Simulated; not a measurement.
# Sr_Li (0) in a 54-atom cell of LiF (Fm-3m)

How does the lattice of LiF (Fm-3m) respond to Sr_Li at charge 0, and which states lie at the filling edge? The model is a cell of 54 host atoms with 1 Li taken out and 1 Sr put in.

Main program and level: unnamed code; plane-wave PAW DFT, PBEsol; relaxation and single points of a defect supercell.

**1. Starting point**

The cell holds 54 atoms: 26 Li, 27 F and 1 Sr. Cell: a = 8.499 Å, b = 8.499 Å, c = 8.499 Å, α = 60.0°, β = 60.0°, γ = 60.0°. It derives from LiF (space group Fm-3m). Nearest the centre at fractional (0.667, 0.667, 0.333): Sr51 at 0.00 Å, F28 at 2.00 Å, F34 at 2.00 Å, F32 at 2.00 Å, F44 at 2.00 Å, F46 at 2.00 Å, F50 at 2.00 Å, Li13 at 2.83 Å.

As a file:

```xyz
54
Lattice="0.0000 6.0099 6.0099 6.0099 0.0000 6.0099 6.0099 6.0099 0.0000" Properties=species:S:1:pos:R:3 pbc="T T T"
Li    0.0000    0.0000    0.0000
F     2.0033    2.0033    2.0033
Li    2.0033    2.0033    0.0000
F     4.0066    4.0066    2.0033
Li    4.0066    4.0066    0.0000
F     6.0099    6.0099    2.0033
Li    2.0033    0.0000    2.0033
F     4.0066    2.0033    4.0066
Li    4.0066    2.0033    2.0033
F     6.0099    4.0066    4.0066
Li    6.0099    4.0066    2.0033
F     8.0132    6.0099    4.0066
Li    4.0066    0.0000    4.0066
F     6.0099    2.0033    6.0099
Li    6.0099    2.0033    4.0066
F     8.0132    4.0066    6.0099
Li    8.0132    4.0066    4.0066
F    10.0165    6.0099    6.0099
Li    0.0000    2.0033    2.0033
F     2.0033    4.0066    4.0066
Li    2.0033    4.0066    2.0033
F     4.0066    6.0099    4.0066
Li    4.0066    6.0099    2.0033
F     6.0099    8.0132    4.0066
Li    2.0033    2.0033    4.0066
F     4.0066    4.0066    6.0099
Li    4.0066    4.0066    4.0066
F     6.0099    6.0099    6.0099
Li    6.0099    6.0099    4.0066
F     8.0132    8.0132    6.0099
Li    4.0066    2.0033    6.0099
F     6.0099    4.0066    8.0132
Li    6.0099    4.0066    6.0099
F     8.0132    6.0099    8.0132
Li    8.0132    6.0099    6.0099
F    10.0165    8.0132    8.0132
Li    0.0000    4.0066    4.0066
F     2.0033    6.0099    6.0099
Li    2.0033    6.0099    4.0066
F     4.0066    8.0132    6.0099
Li    4.0066    8.0132    4.0066
F     6.0099   10.0165    6.0099
Li    2.0033    4.0066    6.0099
F     4.0066    6.0099    8.0132
Li    4.0066    6.0099    6.0099
F     6.0099    8.0132    8.0132
Li    6.0099    8.0132    6.0099
F     8.0132   10.0165    8.0132
Li    4.0066    4.0066    8.0132
F     6.0099    6.0099   10.0165
Sr    6.0099    6.0099    8.0132
F     8.0132    8.0132   10.0165
Li    8.0132    8.0132    8.0132
F    10.0165   10.0165   10.0165
```

Screening for the image-charge correction: ε∞ = 2.09, ε0 = 9.46, from a response run on this crystal (DFPT, PBEsol) at that run's own cell.

The cell's shortest repeat is 8.5 Å.

Spin is on, and the cell's moment is fixed at 1 μB.

**2. Geometry, PBEsol**

Each atom starts 0.05 Å or so off its site in a random direction: a symmetric start keeps its symmetry, and would miss off-centre moves and Jahn–Teller distortions. Forces are taken at one point at (¼, ¼, ¼). The electron count is odd, so at least one spin is unpaired; this run locks the moment at 1 μB.

q0_M1.relax/input.yaml

```yaml
crystal:
  lattice:
    - [0.0, 2.00329385, 2.00329385]
    - [2.00329385, 0.0, 2.00329385]
    - [2.00329385, 2.00329385, 0.0]
  atoms:
    - { symbol: Li, position: [0.0, 0.0, 0.0] }
    - { symbol: F, position: [0.5, 0.5, 0.5] }
  supercell: [3, 3, 3]
  defects: [{ substitution: { at: 50, symbol: Sr } }]
basis:
  ecutwfc: 420
  xc_grid: 2
hamiltonian:
  xc: pbesol
  pseudopotentials: { kind: paw, paw: { folder: soft_1 }, xc_functional: pbe }
kpoints:
  mp_grid: { grid: [1, 1, 1], shift: [0.25, 0.25, 0.25] }
magnetization:
  spin_polarized: true
  initial_magnetization: 1
  spin_locking: { lock_magnetization: hard }
scf:
  occupations: { method: fixed }
  max_iter: 100
output:
  forces: true
  charged_corrections: { epsilon: 2.09, static_epsilon: 9.46 }
relax:
  f_tol: 0.02
  max_steps: 80
  random_displacement: { amplitude: 0.05, seed: 3424 }
checkpoint:
  write: "../q0_M1.relax.run"
  compress: false
  write_wavefunctions: true
  write_every: 100000
```

Command:

```bash
dft run input.yaml --threads 4 --pin off --max-ram 7536MiB --backend cpu --events-out ev --progress --plain --runs-dir out
```

Numbers of over 12 decimals in the logs are rounded to 6 here.

What it wrote:

```text
[... repeated set-up lines and file paths are left out, and long positions are rounded to six places ...]
Engine: dft, aarch64-unknown-linux-gnu
Pseudopotentials: kind: paw
Pseudopotential: Li, paw, valence charge 3, recommended cutoff 420 eV (normal), soft_1/Li.paw
Pseudopotential: F, paw, valence charge 7, recommended cutoff 420 eV (normal), soft_1/F.paw
Pseudopotential: Sr, paw, valence charge 10, recommended cutoff 420 eV (normal), soft_1/Sr.paw
Functional definition: PBEsol
  exchange = pbesol_x
  correlation = pbesol_c
Crystal: 54 atoms, lattice volume = 434.138 Å³
Basis set: ecut = 420 eV, 8441 PW (Γ), exchange–correlation on 120×120×120 points (8 copies of the dense FFT grid, shifted against one another)
Bands: 193, of which v1, the nominal top of the filled ones, is band 139 counted from 1 (138 counted from 0)
Symmetry: 1 space group operations
k-points: 1
Non-local potential: Li, projectors of the file, l = 0: 3, l = 1: 2, l = 2: 1
Non-local potential: F, projectors of the file, l = 0: 2, l = 1: 2, l = 2: 1
Non-local potential: Sr, projectors of the file, l = 0: 3, l = 1: 2, l = 2: 2
PAW form: soft (Blöchl's): semilocal exchange-correlation on the pseudo side does not see the compensation charge
PAW frozen core: F, regenerated for the run's functional, and the local potential with it (the file was generated under x = pbe(κ = 0.804, μ = 0.219515), c = pbe(β = 0.066725))
PAW frozen core: Sr, regenerated for the run's functional, and the local potential with it (the file was generated under x = pbe(κ = 0.804, μ = 0.219515), c = pbe(β = 0.066725))
PAW one-centre angular grid: Li, 110 points (default); XC on 64 Gauss nodes
PAW one-centre angular grid: F, 110 points (default); XC on 64 Gauss nodes
PAW one-centre angular grid: Sr, 110 points (default); XC on 64 Gauss nodes
Initial density: superposition of atomic densities (chi_scale 0.1, normalization cell, long waves kept (reshape's long-wave potential 0.23 eV rms))
Starting moments: Σ|m| = 1 μB on 54 of 54 sites
Initial wavefunctions: pseudopotential atomic-orbital guess
Functional: x = pbesol(κ = 0.804, μ = 0.123457), c = pbesol(β = 0.046)
SCF iter   1: F=—  HF=-30462.487925 eV  |F-HF|=—  |Δ(HF+E_count)|=         —  Δρ=4.31e-2 (↑4.31e-2 ↓3.97e-2)  dr2=3.83e1  dr2_m=2.33e-1  M=1.000 μB ∫|m|=1.036 μB  β_m=0.30  ethr=3.10e-3  ⟨swp⟩=6.0  Hψ=1417  notcnv=0  defer=102
preconditioner: auto → Resta (q_TF=auto, 2.531 Å⁻¹)  ε∞=2.9  [insulator: Δε(μ)=0.053 eV  Ē_g=18.639 eV  n_scr=112 (ndim 8)  ℏωp=25.9 eV  f_vac=0.000  ε∞_Penn≈2.9]
spin=Collinear: Resta preconditioning applied to the charge; magnetization (m = ρ↑ − ρ↓) channel mixes plain (no charge-response kernel on spin).
SCF iter   2: F=—  HF=-30456.264866 eV  |F-HF|=—  |Δ(HF+E_count)|=    6.22e0  Δρ=2.48e-2 (↑2.48e-2 ↓2.45e-2)  dr2=1.42e1  dr2_m=6.70e-2  M=1.000 μB ∫|m|=1.013 μB  β_m=0.50  ethr=3.10e-3  ⟨swp⟩=4.5  Hψ=648  notcnv=0  defer=102
SCF iter   3: F=—  HF=-30455.331009 eV  |F-HF|=—  |Δ(HF+E_count)|=   9.34e-1  Δρ=9.89e-3 (↑9.89e-3 ↓7.97e-3)  dr2=7.06e-1  dr2_m=7.26e-2  M=1.000 μB ∫|m|=1.032 μB  β_m=0.53  ethr=3.10e-3  ⟨swp⟩=3.0  Hψ=656  notcnv=0  defer=96
SCF iter   4: F=—  HF=-30455.399417 eV  |F-HF|=—  |Δ(HF+E_count)|=   6.84e-2  Δρ=5.07e-3 (↑5.07e-3 ↓4.30e-3)  dr2=2.17e-1  dr2_m=1.87e-2  M=1.000 μB ∫|m|=1.028 μB  β_m=0.77  ethr=2.55e-4  ⟨swp⟩=2.0  Hψ=488  notcnv=0  defer=105
SCF iter   5: F=—  HF=-30455.452418 eV  |F-HF|=—  |Δ(HF+E_count)|=   5.30e-2  Δρ=2.51e-3 (↑2.51e-3 ↓2.40e-3)  dr2=5.70e-2  dr2_m=1.05e-3  M=1.000 μB ∫|m|=1.027 μB  β_m=0.63  ethr=7.83e-5  ⟨swp⟩=3.0  Hψ=526  notcnv=0  defer=105
SCF iter   6: F=—  HF=-30455.446408 eV  |F-HF|=—  |Δ(HF+E_count)|=   6.01e-3  Δρ=3.90e-4 (↑3.90e-4 ↓3.58e-4)  dr2=1.85e-3  dr2_m=1.24e-4  M=1.000 μB ∫|m|=1.030 μB  β_m=0.77  ethr=2.06e-5  ⟨swp⟩=3.0  Hψ=524  notcnv=0  defer=105
SCF iter   7: F=—  HF=-30455.447895 eV  |F-HF|=—  |Δ(HF+E_count)|=   1.49e-3  Δρ=1.12e-4 (↑1.12e-4 ↓1.06e-4)  dr2=1.69e-4  dr2_m=9.67e-6  M=1.000 μB ∫|m|=1.031 μB  β_m=0.84  ethr=6.69e-7  ⟨swp⟩=2.0  Hψ=615  notcnv=0  defer=105
SCF iter   8: F=—  HF=-30455.447971 eV  |F-HF|=—  |Δ(HF+E_count)|=   7.60e-5  Δρ=3.84e-5 (↑3.84e-5 ↓3.17e-5)  dr2=1.33e-5  dr2_m=6.56e-7  M=1.000 μB ∫|m|=1.031 μB  β_m=0.85  ethr=6.10e-8  ⟨swp⟩=2.0  Hψ=519  notcnv=0  defer=105
SCF iter   9: F=—  HF=-30455.447973 eV  |F-HF|=—  |Δ(HF+E_count)|=   1.99e-6  Δρ=2.11e-5 (↑2.11e-5 ↓1.96e-5)  dr2=4.21e-6  dr2_m=7.57e-8  M=1.000 μB ∫|m|=1.031 μB  β_m=0.75  ethr=3.61e-9  ⟨swp⟩=4.0  Hψ=1058  notcnv=0
SCF iter  10: F=-30455.447972 eV  HF=-30455.447972 eV  |F-HF|=5.25e-9  |Δ(HF+E_count)|=   7.31e-7  Δρ=2.06e-6 (↑2.06e-6 ↓1.80e-6)  dr2=5.28e-8  dr2_m=2.02e-9  M=1.000 μB ∫|m|=1.031 μB  ethr=1.52e-9  ⟨swp⟩=3.0  Hψ=868  notcnv=0
SCF 1 converged in 10 iterations: F = -30455.447972 eV  dr2 = 5.28e-8
  greatest PAW one-centre occupation: 1.000 electrons in one spin orbital (limit 2), on the Li atom at site 12 (counted from 0), in its partial waves of l = 0
relax step   1: F+E_penalty+E_count = -30455.44797182 eV  Δ(F+E_penalty+E_count) = +0.000e0 eV  max|allowed force component| = 7.646e0 eV/Å  Δτ_max = 0.0000 Å  (10 SCF iters, dr2 threshold 1.00e-5 eV, accepted)
[... the SCF cycles and remarks between the steps are left out from here to the last step ...]
relax step   2: F+E_penalty+E_count = -30459.70310212 eV  Δ(F+E_penalty+E_count) = -4.255e0 eV  max|allowed force component| = 1.996e0 eV/Å  Δτ_max = 0.1951 Å  (6 SCF iters, dr2 threshold 1.00e-4 eV, accepted)
relax step   3: F+E_penalty+E_count = -30460.50197652 eV  Δ(F+E_penalty+E_count) = -7.989e-1 eV  max|allowed force component| = 4.024e-1 eV/Å  Δτ_max = 0.1559 Å  (7 SCF iters, dr2 threshold 1.00e-4 eV, accepted)
relax step   4: F+E_penalty+E_count = -30460.54130733 eV  Δ(F+E_penalty+E_count) = -3.933e-2 eV  max|allowed force component| = 5.375e-1 eV/Å  Δτ_max = 0.2000 Å  (8 SCF iters, dr2 threshold 1.01e-5 eV, accepted)
relax step   5: F+E_penalty+E_count = -30460.69782325 eV  Δ(F+E_penalty+E_count) = -1.565e-1 eV  max|allowed force component| = 9.550e-2 eV/Å  Δτ_max = 0.1171 Å  (7 SCF iters, dr2 threshold 1.81e-5 eV, accepted)
relax step   6: F+E_penalty+E_count = -30460.71463064 eV  Δ(F+E_penalty+E_count) = -1.681e-2 eV  max|allowed force component| = 4.310e-2 eV/Å  Δτ_max = 0.0270 Å  (7 SCF iters, dr2 threshold 5.70e-7 eV, accepted)
relax step   7: F+E_penalty+E_count = -30460.71710801 eV  Δ(F+E_penalty+E_count) = -2.477e-3 eV  max|allowed force component| = 2.841e-2 eV/Å  Δτ_max = 0.0121 Å  (8 SCF iters, accepted)
[...]
relax step  14: F+E_penalty+E_count = -30460.72097039 eV  Δ(F+E_penalty+E_count) = -1.489e-3 eV  max|allowed force component| = 1.630e-2 eV/Å  Δτ_max = 0.0165 Å  (10 SCF iters, accepted)
relax step  15: F+E_penalty+E_count = -30460.72400475 eV  Δ(F+E_penalty+E_count) = -3.034e-3 eV  max|allowed force component| = 2.676e-2 eV/Å  Δτ_max = 0.0201 Å  (9 SCF iters, accepted)
relax step  16: F+E_penalty+E_count = -30460.72851203 eV  Δ(F+E_penalty+E_count) = -4.507e-3 eV  max|allowed force component| = 3.294e-2 eV/Å  Δτ_max = 0.0244 Å  (7 SCF iters, dr2 threshold 7.16e-7 eV, accepted)
relax step  17: F+E_penalty+E_count = -30460.73181020 eV  Δ(F+E_penalty+E_count) = -3.298e-3 eV  max|allowed force component| = 4.649e-2 eV/Å  Δτ_max = 0.0213 Å  (7 SCF iters, dr2 threshold 1.08e-6 eV, accepted)
relax step  18: F+E_penalty+E_count = -30460.73230142 eV  Δ(F+E_penalty+E_count) = -4.912e-4 eV  max|allowed force component| = 5.281e-2 eV/Å  Δτ_max = 0.0109 Å  (6 SCF iters, dr2 threshold 2.16e-6 eV, accepted)
relax step  19: F+E_penalty+E_count = -30460.73145789 eV  Δ(F+E_penalty+E_count) = +8.435e-4 eV  max|allowed force component| = 6.292e-2 eV/Å  Δτ_max = 0.0538 Å  (7 SCF iters, dr2 threshold 2.79e-6 eV, rejected (line search))
relax step  20: F+E_penalty+E_count = -30460.73652703 eV  Δ(F+E_penalty+E_count) = -4.226e-3 eV  max|allowed force component| = 3.852e-2 eV/Å  Δτ_max = 0.0269 Å  (9 SCF iters, accepted)
relax step  21: F+E_penalty+E_count = -30460.73623210 eV  Δ(F+E_penalty+E_count) = +2.949e-4 eV  max|allowed force component| = 5.035e-2 eV/Å  Δτ_max = 0.0414 Å  (8 SCF iters, dr2 threshold 7.89e-7 eV, rejected (line search))
relax step  22: F+E_penalty+E_count = -30460.73805042 eV  Δ(F+E_penalty+E_count) = -1.523e-3 eV  max|allowed force component| = 2.512e-2 eV/Å  Δτ_max = 0.0207 Å  (8 SCF iters, accepted)
SCF iter   1: F=—  HF=-30460.737376 eV  |F-HF|=—  |Δ(HF+E_count)|=         —  Δρ=2.57e-4 (↑2.53e-4 ↓2.57e-4)  dr2=2.93e-4  dr2_m=7.08e-6  M=1.000 μB ∫|m|=1.029 μB  β_m=0.30  ethr=2.08e-6  ⟨swp⟩=5.0  Hψ=673  notcnv=0  defer=105
SCF iter   2: F=—  HF=-30460.737415 eV  |F-HF|=—  |Δ(HF+E_count)|=   3.87e-5  Δρ=1.81e-4 (↑1.77e-4 ↓1.81e-4)  dr2=1.51e-4  dr2_m=3.34e-6  M=1.000 μB ∫|m|=1.029 μB  β_m=0.65  ethr=1.06e-7  ⟨swp⟩=1.5  Hψ=403  notcnv=0  defer=104
SCF iter   3: F=—  HF=-30460.737470 eV  |F-HF|=—  |Δ(HF+E_count)|=   5.46e-5  Δρ=2.30e-5 (↑2.13e-5 ↓2.30e-5)  dr2=6.08e-6  dr2_m=4.72e-8  M=1.000 μB ∫|m|=1.029 μB  β_m=0.62  ethr=5.44e-8  ⟨swp⟩=2.0  Hψ=509  notcnv=0  defer=100
SCF iter   4: F=—  HF=-30460.738078 eV  |F-HF|=—  |Δ(HF+E_count)|=   6.09e-4  Δρ=8.87e-6 (↑8.87e-6 ↓8.38e-6)  dr2=7.80e-7  dr2_m=2.64e-8  M=1.000 μB ∫|m|=1.029 μB  β_m=0.78  ethr=2.20e-9  ⟨swp⟩=2.0  Hψ=503  notcnv=0  defer=100
iter 5 did not close the SCF: its close was put off for a magnetic moment that had not settled (scf_convergence_deferred on its scf_iter line)
SCF iter   5: F=-30460.738078 eV  HF=-30460.738078 eV  |F-HF|=8.57e-9  |Δ(HF+E_count)|=   1.54e-7  Δρ=1.79e-6 (↑1.79e-6 ↓1.77e-6)  dr2=5.00e-8  dr2_m=3.68e-10  M=1.000 μB ∫|m|=1.029 μB  β_m=0.87  ethr=3.61e-11  ⟨swp⟩=3.0  Hψ=1184  notcnv=0
SCF iter   6: F=-30460.738078 eV  HF=-30460.738078 eV  |F-HF|=1.05e-8  |Δ(HF+E_count)|=   7.18e-9  Δρ=1.18e-6 (↑1.14e-6 ↓1.18e-6)  dr2=1.41e-8  dr2_m=4.11e-11  M=1.000 μB ∫|m|=1.029 μB  ethr=1.80e-11  ⟨swp⟩=2.0  Hψ=935  notcnv=0
SCF 23 converged in 6 iterations: F = -30460.738078 eV  dr2 = 1.41e-8
relax step  23: F+E_penalty+E_count = -30460.73807833 eV  Δ(F+E_penalty+E_count) = -2.791e-5 eV  max|allowed force component| = 1.459e-2 eV/Å  Δτ_max = 0.0077 Å  (6 SCF iters, accepted)
NSCF: frozen V_eff on 1 k-points
the band table was solved once a step of the walk had ended and its energy, with any forces and stress, was formed, with the checks that follow a solve (1961 applications of the Hamiltonian). They found nothing against the state; [...]
SCF converged after 6 iterations
Stability checked in part: among states of this total moment the steps that led to this state did not find it unstable. No probe was made; neither looks for a lower state of another moment (fixed_total_moment; see scf.lower_state_search)
Magnetization: 1.0000 μB (139.0000 up, 138.0000 down)
Absolute magnetization: 1.0287 μB (∫|ρ↑−ρ↓|, with the PAW one-centre terms)
Spin contamination: 0.0013 ħ² per cell (⟨S²⟩ above its minimum at these occupations)
Per-site moments (μB) at R_I (Å): [(0.00039045, 0.750248), (0.000160275, 0.793538), (0.000696139, 0.825281), [... 51 left out ...]
Free energy (F): -30460.738078 eV
Harris-Foulkes:  -30460.738078 eV  (|F-HF|=1.05e-8)
Internal energy: -30460.738078 eV  (E = F + TS)
E sigma→0 (E₀):  -30460.738078 eV
Fermi energy:    9.797415 (↑ 9.797415, ↓ 1.874948) eV
--- Per-component energies (eV) ---
  E_band       = -2993.757566
  E_kinetic    = 6068.920327
  E_local      = -17771.522724  (includes V_loc(G=0)·N_el)
  E_nonlocal   = 2099.211260
  E_hartree    = 6101.044606
  E_xc         = -2490.798693
  E_vxc        = -3149.196117  (∫ρ·V_xc dr)
  E_paw        = -8584.997169  (= ΣΔE_a)
  E_vpaw       = -2443.291282  (= ΣTr[D̂ρ^β])
  E_aug_tail   = 0.025877  (compensation charges beyond the density's cutoff)
  E_ewald      = -15883.901862
  E_core_change = 1.280300  (= ΣΔE_core)
  E_smearing   = -0.000000  (= −TS)
  E_closure    = 0.000000  (closes the sum)
  Σ components = -30460.738078   (vs F -30460.738078, Δ=0.00e0)
--- Forces (eV/Å), atoms counted from 1 ---
  atom   1  Li    -0.00124853    -0.00113486     0.00076140
  atom   2  F     -0.00024800    -0.00046636     0.00048032
  [... 25 atoms left out ...]
  atom  28  F     -0.00912144    -0.00571436     0.01189262
  [... 3 atoms left out ...]
  atom  32  F      0.00236547    -0.00263326    -0.00389086
  [... 1 atom left out ...]
  atom  34  F     -0.00222779    -0.00784870     0.00966636
  atom  35  Li    -0.00330927     0.00168735     0.00611343
  [... 8 atoms left out ...]
  atom  44  F     -0.00752391     0.00159737    -0.01459550
  [... 1 atom left out ...]
  atom  46  F     -0.00791039    -0.00068573     0.00988402
  atom  47  Li     0.00319823    -0.00225431     0.00546914
  [... 2 atoms left out ...]
  atom  50  F      0.01435311     0.00187883     0.00749987
  atom  51  Sr     0.00845298     0.00157250    -0.01048743
  [... 1 atom left out ...]
  atom  53  Li    -0.00334105    -0.00245786    -0.00223082
  [... 1 atom left out ...]
  max |Σ_I F_I| component: 2.76e-5 eV/Å
--- Band table (eV) ---
  k-point 0 ↑: bands = ["-38.6599", "-38.6470", "-38.6393", "-38.5818", [... 185 left out ...] "18.9047", "18.9635", "19.0887", "19.1840"]
  k-point 0 ↓: bands = ["-38.6506", "-38.6369", "-38.6290", "-38.5798", [... 185 left out ...] "18.9504", "19.0959", "19.2001", "19.2340"]
--- Relaxed structure (23 steps of the walk, 19 accepted, 0 SCFs on fresh bases) ---
  F+E_penalty+E_count = -30460.73807833 eV   max|allowed force component| = 1.459e-2 eV/Å
  atoms:
    - { symbol: Li, position: [0.005873, 0.003295, -0.004322] }
    - { symbol: F, position: [0.167594, 0.165017, 0.166287] }
    [... 25 atoms left out ...]
    - { symbol: F, position: [0.477996, 0.475616, 0.489393] }
    [... 3 atoms left out ...]
    - { symbol: F, position: [0.473098, 0.851773, 0.154634] }
    [... 1 atom left out ...]
    - { symbol: F, position: [0.478961, 0.887184, 0.490551] }
    - { symbol: Li, position: [0.320765, 0.660064, 0.690518] }
    [... 8 atoms left out ...]
    - { symbol: F, position: [0.854568, 0.470871, 0.154411] }
    [... 1 atom left out ...]
    - { symbol: F, position: [0.889723, 0.476326, 0.490593] }
    - { symbol: Li, position: [0.662810, 0.318149, 0.690353] }
    [... 2 atoms left out ...]
    - { symbol: F, position: [0.854993, 0.851766, 0.155085] }
    - { symbol: Sr, position: [0.663285, 0.660722, 0.346878] }
    [... 1 atom left out ...]
    - { symbol: Li, position: [0.662981, 0.660479, 0.689407] }
    [... 1 atom left out ...]
```

Run time: 2.9 min. Hardware: 4 threads of Arm Neoverse V1, shared host; peak memory 1.2 GiB; 11 min of CPU time.

Step by step (22 of 23):

```csv
step,energy less that of the first step (eV),largest force component (eV/Å)
1,0.0000,7.6459
2,-4.2551,1.9955
3,-5.0540,0.4024
4,-5.0933,0.5375
5,-5.2499,0.0955
6,-5.2667,0.0431
7,-5.2691,0.0284
8,-5.2565,0.1220
9,-5.2708,0.0098
10,-5.2711,0.0125
11,-5.2712,0.0091
13,-5.2149,0.2564
14,-5.2730,0.0163
15,-5.2760,0.0268
16,-5.2805,0.0329
17,-5.2838,0.0465
18,-5.2843,0.0528
19,-5.2835,0.0629
20,-5.2886,0.0385
21,-5.2883,0.0503
22,-5.2901,0.0251
23,-5.2901,0.0146
```

Relaxation steps 8, 13, 19, 21 were tried and not accepted.

The atoms that moved most (Å, from the sites as typed, ahead of the random displacement, the mean shift of all atoms taken out):

```csv
atom,dx,dy,dz,length
F28,-0.204,-0.205,-0.277,0.400
F46,-0.193,0.273,0.199,0.389
F34,0.273,-0.192,0.199,0.389
F50,0.047,0.052,0.243,0.253
F32,0.045,-0.243,-0.049,0.252
F44,-0.242,0.045,-0.045,0.251
F30,0.133,0.132,-0.134,0.230
Li35,0.110,0.059,-0.113,0.168
```

The largest force component ends at 0.0146 eV/Å, within the tolerance of 0.02 eV/Å. The energy fell by 5.29 eV, counted from the randomly displaced start.

Neighbours of Sr51 at the end:

```csv
atom,distance (Å)
F34,2.252
F46,2.252
F28,2.255
F44,2.298
F32,2.298
F50,2.300
Li53,2.909
Li47,2.915
Li35,2.916
Li21,2.959
Li9,2.959
Li45,2.959
Li33,2.960
Li15,2.961
Li39,2.961
```

[end of part 1 of 2]

[Logs are printed without paths, hosts, clocks, repeated set-up lines and the standing remarks that a program may print on its own settings, such as how far it seeks lower states.]

[Hosts, paths, dates, database ids (printed as entryN), source tags and the programs' standing remarks are cut or masked in the printed files.]

[A defect's name tells the site on which it was built; relaxed atoms can leave that site.]

[For some hosts the program warned that the k-mesh of the response run may be too coarse for force constants and the static dielectric constant; such warnings are not shown here.]
